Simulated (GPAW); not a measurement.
## Dielectric function and optical constants of MgB2

Aim: the dielectric function of MgB2, and the optical constants that follow from it.

Program: GPAW 26.7.0. Level of theory: DFT, PBE, plane-wave PAW (GPAW data sets), scalar-relativistic, RPA, optical limit. Results are calculated unless marked as measured.

This is a report of a sequence of runs, with most program output left out.

**1. Starting point**

It takes space group P6/mmm (No. 191, hexagonal). Conventional cell: a = 3.085 Å, b = 3.085 Å, c = 3.523 Å, α = 90.00°, β = 90.00°, γ = 120.00°. Nearest to Mg lie 12 B at 2.51 Å. Nearest to B lie 3 B at 1.78 Å and 6 Mg at 2.51 Å. Farther neighbours are not listed.

**2. Ground state**

The self-consistent density comes first; it also tells whether there is a gap, which decides the occupations and the need for a Drude term.

This step: DFT, PBE, plane-wave PAW (GPAW data sets), scalar-relativistic, ground state (GPAW 26.7.0).

Contents of gs.py:

```python
from ase import Atoms
from ase.dft.bandgap import bandgap
from gpaw import GPAW, PW, FermiDirac

atoms = Atoms(['Mg', 'B', 'B'],
              cell=[[3.085000000000, 0.000000000000, 0.000000000000],
                    [-1.542500000000, 2.671688370700, 0.000000000000],
                    [0.000000000000, 0.000000000000, 3.523000000000]],
              scaled_positions=[[0.000000000000, 0.000000000000, 0.000000000000],
                                [0.666666666700, 0.333333333300, 0.500000000000],
                                [0.333333333300, 0.666666666700, 0.500000000000]],
              pbc=[True, True, True])
atoms.calc = GPAW(mode=PW(500), xc='PBE', kpts={'size': (9, 9, 6), 'gamma': True},
                  occupations=FermiDirac(0.05), maxiter=150, txt='gs.txt')
print('energy (eV)', atoms.get_potential_energy())
print('Fermi level (eV)', atoms.calc.get_fermi_level())
print('valence electrons', atoms.calc.get_number_of_electrons())
print('gap (eV)', bandgap(atoms.calc, output=None)[0])
print('direct gap (eV)', bandgap(atoms.calc, direct=True, output=None)[0])
atoms.calc.write('gs.gpw')
```

Launch:

```
$ OMP_NUM_THREADS=1 python gs.py
```

Run time: 8.1 s. Hardware: 1 thread of Arm Neoverse V1, shared host; peak memory 0.14 GiB.

This step gave:

```
energy       : -15.40 eV
Fermi energy : 7.125 eV
electrons    : 16
```

There are states at the Fermi level within the smearing, so the occupations stay smeared and the carriers get a Drude term.

**3. Bands for the response**

At the fixed density, many empty bands are solved on the mesh of the response, since the spectrum sums over them.

This step: DFT, PBE, plane-wave PAW (GPAW data sets), scalar-relativistic, bands at fixed density (GPAW 26.7.0).

Contents of nscf.py:

```python
from ase.dft.bandgap import bandgap
from gpaw import GPAW, FermiDirac

calc = GPAW('gs.gpw').fixed_density(kpts={'size': (18, 18, 12), 'gamma': True}, nbands=30, convergence={'bands': 24},
                                    occupations=FermiDirac(0.05), txt='nscf.txt')
print('gap (eV)', bandgap(calc, output=None)[0])
print('direct gap (eV)', bandgap(calc, direct=True, output=None)[0])
print('top band over the Fermi level (eV)', min(calc.get_eigenvalues(kpt=k)[23] for k in range(len(calc.get_ibz_k_points()))) - calc.get_fermi_level())
calc.write('full.gpw', mode='all')
```

Launch:

```
$ OMP_NUM_THREADS=1 python nscf.py
```

It took 67 s on 1 thread; peak memory 0.27 GiB.

**4. Dielectric function, RPA**

Local fields let the induced charge screen the field inside the cell, which as a rule lowers ε, most along directions where the density is uneven.

This step: DFT, PBE, plane-wave PAW (GPAW data sets), scalar-relativistic, RPA, optical limit (GPAW 26.7.0).

Contents of df.py:

```python
from gpaw.response.df import DielectricFunction

df = DielectricFunction('full.gpw', frequencies={'type': 'nonlinear', 'domega0': 0.03, 'omega2': 8},
                        ecut=50,
                        eta=0.15,
                        nbands=24,
                        rate=0.05,
                        txt='df.txt')
for direction in ['x', 'z']:
    df.get_dielectric_function(xc='RPA', direction=direction, filename=f'df_{direction}.csv')
```

Launch:

```
$ OMP_NUM_THREADS=1 python df.py
```

The job ended after 15 s (1 thread; peak memory 0.22 GiB).

Some rows of df_x.csv (energy; Re and Im without local fields; Re and Im with them):

```text
0.000000, 20496.967243, 0.000000, 20496.092546, 0.000000
0.460735, -225.400441, 65.106228, -225.410836, 64.698696
0.943989, -47.398809, 9.703592, -47.584228, 9.645342
1.451455, -16.017843, 6.815318, -16.265437, 6.733403
1.984998, -2.176319, 5.502911, -2.541646, 5.333199
2.546682, -4.869185, 7.572732, -4.969053, 7.356815
3.138794, -2.809294, 4.035726, -2.900386, 3.893529
3.763875, -0.157099, 2.950224, -0.254411, 2.800059
4.424758, 2.986336, 2.274152, 2.767812, 2.082032
5.124608, 5.166423, 3.977794, 4.952388, 3.509978
5.866977, 5.174387, 4.112590, 5.109027, 3.855630
6.655862, 7.323165, 11.103516, 7.482133, 10.424141
7.495775, -2.406294, 12.708254, -1.824896, 12.495393
8.391833, -2.838942, 6.067162, -2.538764, 6.051012
9.349861, -3.245353, 3.228629, -3.122436, 3.277908
10.376517, -2.359425, 2.761058, -2.276853, 2.862448
11.479449, -2.183600, 1.661028, -2.139677, 1.692503
12.667487, -1.224544, 1.293421, -1.182052, 1.322151
13.950874, -1.061039, 0.814150, -1.024881, 0.841751
```

The Im ε has structure finer than the step of the table below, so its rows give means over 0.5 eV, whole bins alone (the curve runs from 0.305 to 14.0 eV). Peaks (eV: height): E ∥ x 2.21: 10.4, 7.44: 12.7; E ∥ z 4.61: 18.7, 5.71: 19.1, 8.09: 4.99.

Sum at mesh points, not converged in k. Im ε against photon energy; means over each step:

```tsv
photon energy (eV)	E ∥ x	E ∥ z
1.0	10.6	5.41
1.5	6.28	1.56
2.0	6.51	0.736
2.5	7.74	0.537
3.0	4.76	0.560
3.5	2.96	0.829
4.0	1.94	2.40
4.5	2.04	12.5
5.0	3.16	6.16
5.5	4.04	12.2
6.0	4.13	10.4
6.5	8.44	4.64
7.0	12.3	2.43
7.5	11.8	2.53
8.0	7.45	4.41
8.5	6.34	2.87
9.0	4.69	2.19
9.5	3.09	1.73
10.0	2.88	1.78
10.5	2.77	2.12
11.0	2.53	2.86
11.5	1.70	2.47
12.0	1.41	1.91
12.5	1.29	1.58
13.0	1.40	1.66
13.5	0.998	1.77
```

Values under 1 per cm are given as 1; sum at mesh points, not converged in k. The absorption coefficient by photon energy:

```tsv
photon energy (eV)	E ∥ x (1/cm)	E ∥ z (1/cm)
0.492	7.1e5	6.8e5
1.010	6.5e5	6.5e5
1.486	6.0e5	5.9e5
1.985	4.1e5	4.9e5
2.508	6.8e5	2.5e5
3.018	6.6e5	57034
3.510	4.8e5	64095
3.980	3.3e5	1.3e5
4.516	2.7e5	8.9e5
4.981	3.5e5	7.3e5
5.515	4.7e5	1.0e6
6.021	4.5e5	1.7e6
6.494	8.6e5	1.5e6
6.985	1.6e6	1.2e6
7.496	2.0e6	8.5e5
8.026	2.0e6	1.3e6
8.516	1.9e6	1.3e6
9.023	2.1e6	1.3e6
9.483	1.9e6	1.0e6
10.026	1.7e6	9.3e5
10.519	1.8e6	9.5e5
11.029	1.9e6	1.4e6
11.479	1.8e6	1.4e6
12.023	1.7e6	1.5e6
12.504	1.6e6	1.2e6
13.000	1.7e6	1.3e6
13.512	1.7e6	1.3e6
```

Sum at mesh points, not converged in k. Table of reflectivity at normal incidence by photon energy; read off at these points:

```tsv
photon energy (eV)	E ∥ x (%)	E ∥ z (%)
0.500	96.4	97.0
0.750	96.0	96.9
1.000	93.4	96.6
1.250	89.3	96.2
1.500	81.9	95.4
1.750	79.4	94.1
2.000	43.8	91.4
2.250	51.9	84.6
2.500	55.3	58.9
2.585	56.0	36.5
2.750	51.9	2.95
3.000	49.6	4.08
3.250	43.5	9.28
3.500	32.3	14.3
3.750	25.5	19.3
4.000	11.9	25.0
4.250	9.07	32.1
4.500	12.1	43.2
4.700	13.9	51.7
4.750	14.8	50.9
5.000	18.2	26.2
5.250	22.1	26.7
5.500	20.4	38.8
5.750	21.3	55.8
6.000	22.3	55.3
6.250	28.6	59.2
6.334	30.4	59.8
6.500	33.3	56.6
6.750	38.8	55.2
7.000	41.9	54.2
7.250	44.4	33.8
7.500	49.2	22.2
7.750	52.3	21.6
7.966	53.1	28.7
8.000	52.8	30.1
8.250	48.0	42.8
8.500	45.4	42.1
8.750	51.4	34.7
9.000	59.1	38.2
9.088	59.7	39.0
9.250	56.2	32.9
9.500	53.0	24.5
9.750	50.6	22.2
10.000	44.0	17.7
10.250	45.3	16.5
10.500	46.7	14.9
10.750	47.7	17.8
11.000	45.9	24.3
11.250	55.4	27.6
11.328	56.4	26.8
11.500	54.9	25.1
11.750	53.4	29.9
12.000	51.2	34.4
12.250	50.8	28.0
12.500	46.1	23.0
12.750	42.4	22.1
13.000	43.6	21.6
13.250	49.5	21.7
13.500	53.4	20.1
13.750	51.2	23.4
```

The loss function −Im 1/ε at q → 0 has structure finer than the step of the table below, so its rows give means over 0.5 eV, whole bins alone (the curve runs from 0.305 to 14.0 eV). Peaks (eV: height): E ∥ x 1.99: 0.153, 3.94: 0.506, 12.75: 0.429; E ∥ z 2.62: 1.86, 7.32: 0.447, 9.82: 0.597, 12.75: 0.639.

Sum at mesh points, not converged in k. The loss function −Im 1/ε at q → 0 by energy loss; means over each step:

```tsv
energy loss (eV)	E ∥ x	E ∥ z
1.0	0.00618	0.00282
1.5	0.0229	0.00675
2.0	0.102	0.0266
2.5	0.0961	0.701
3.0	0.152	0.185
3.5	0.306	0.0355
4.0	0.396	0.0275
4.5	0.160	0.0449
5.0	0.102	0.138
5.5	0.111	0.0613
6.0	0.0784	0.0763
6.5	0.0626	0.119
7.0	0.0745	0.231
7.5	0.0810	0.388
8.0	0.107	0.220
8.5	0.132	0.269
9.0	0.116	0.361
9.5	0.168	0.541
10.0	0.226	0.560
10.5	0.222	0.449
11.0	0.225	0.344
11.5	0.228	0.391
12.0	0.297	0.451
12.5	0.386	0.607
13.0	0.392	0.595
13.5	0.377	0.564
```

Sum at mesh points, not converged in k. The Im ε, E ∥ x by photon energy; read off at these points:

```tsv
photon energy (eV)	without local fields	with local fields
0.50	52.5	52.2
1.00	9.46	9.40
1.50	7.10	7.01
2.00	5.86	5.68
2.21	10.7	10.4
2.50	8.10	7.86
3.00	5.27	5.09
3.50	2.84	2.71
4.00	1.85	1.75
4.50	2.31	2.11
5.00	3.43	3.07
5.50	4.14	3.83
6.00	4.07	3.77
6.50	8.76	8.21
7.00	12.7	12.4
7.44	12.9	12.7
7.50	12.7	12.5
8.00	7.24	7.25
8.50	6.35	6.35
9.00	4.38	4.52
9.50	3.15	3.20
10.00	2.82	2.88
10.50	2.64	2.72
11.00	2.61	2.67
11.50	1.64	1.68
12.00	1.35	1.40
12.50	1.24	1.27
13.00	1.41	1.45
13.50	0.943	0.966
```

At chosen wavelengths:

```tsv
wavelength (nm)	n x	k x	R (%) x	1/α x	n z	k z	R (%) z	1/α z
1550	0.79	8.514	95.8	14 nm	0.56	8.241	96.8	15 nm
800	0.88	3.902	81.2	16 nm	0.18	3.717	95.2	17 nm
532	1.70	2.743	54.1	15 nm	0.18	1.510	80.1	28 nm
450	1.22	2.277	51.7	16 nm	0.90	0.294	2.8	122 nm
405	1.09	2.105	50.4	15 nm	1.57	0.182	5.4	178 nm
308	1.17	0.724	10.6	34 nm	3.01	0.365	25.7	67 nm
248	2.23	0.686	18.2	29 nm	1.83	1.380	26.3	14 nm
```

A polished face would reflect 65 % of daylight and look yellow-green (CIE x = 0.363, y = 0.410 under D65).

**5. Outcome**

At this level (PBE, RPA) MgB2 is a metal. The mesh is too coarse to trust the carriers' weight, the reflectivity or the colour to better than tens of per cent. A polished face would reflect 65 % of daylight and look yellow-green (CIE x = 0.363, y = 0.410 under D65). The carriers' damping of 0.05 eV is typed, not computed; it shapes the response at the lowest energies. GPAW's carrier term has the form −ωp²/(ω + i·rate)², which damps like twice the rate and fails at low energy, so the curves leave the lowest energies out. The sum runs over mesh points 0.15 Å⁻¹ apart with no interpolation, so peaks are partly noise of the mesh, and the Drude plasma energy, a sum over the Fermi surface, isn't converged.

[Machine, clock and banner lines and Python warnings are left out of the logs.]

[Logs are printed without paths, hosts, clocks, repeated set-up lines and the standing remarks that a program may print on its own settings, such as how far it seeks lower states.]

[Hosts, paths, dates, database ids (printed as entryN), source tags and the programs' standing remarks are cut or masked in the printed files.]
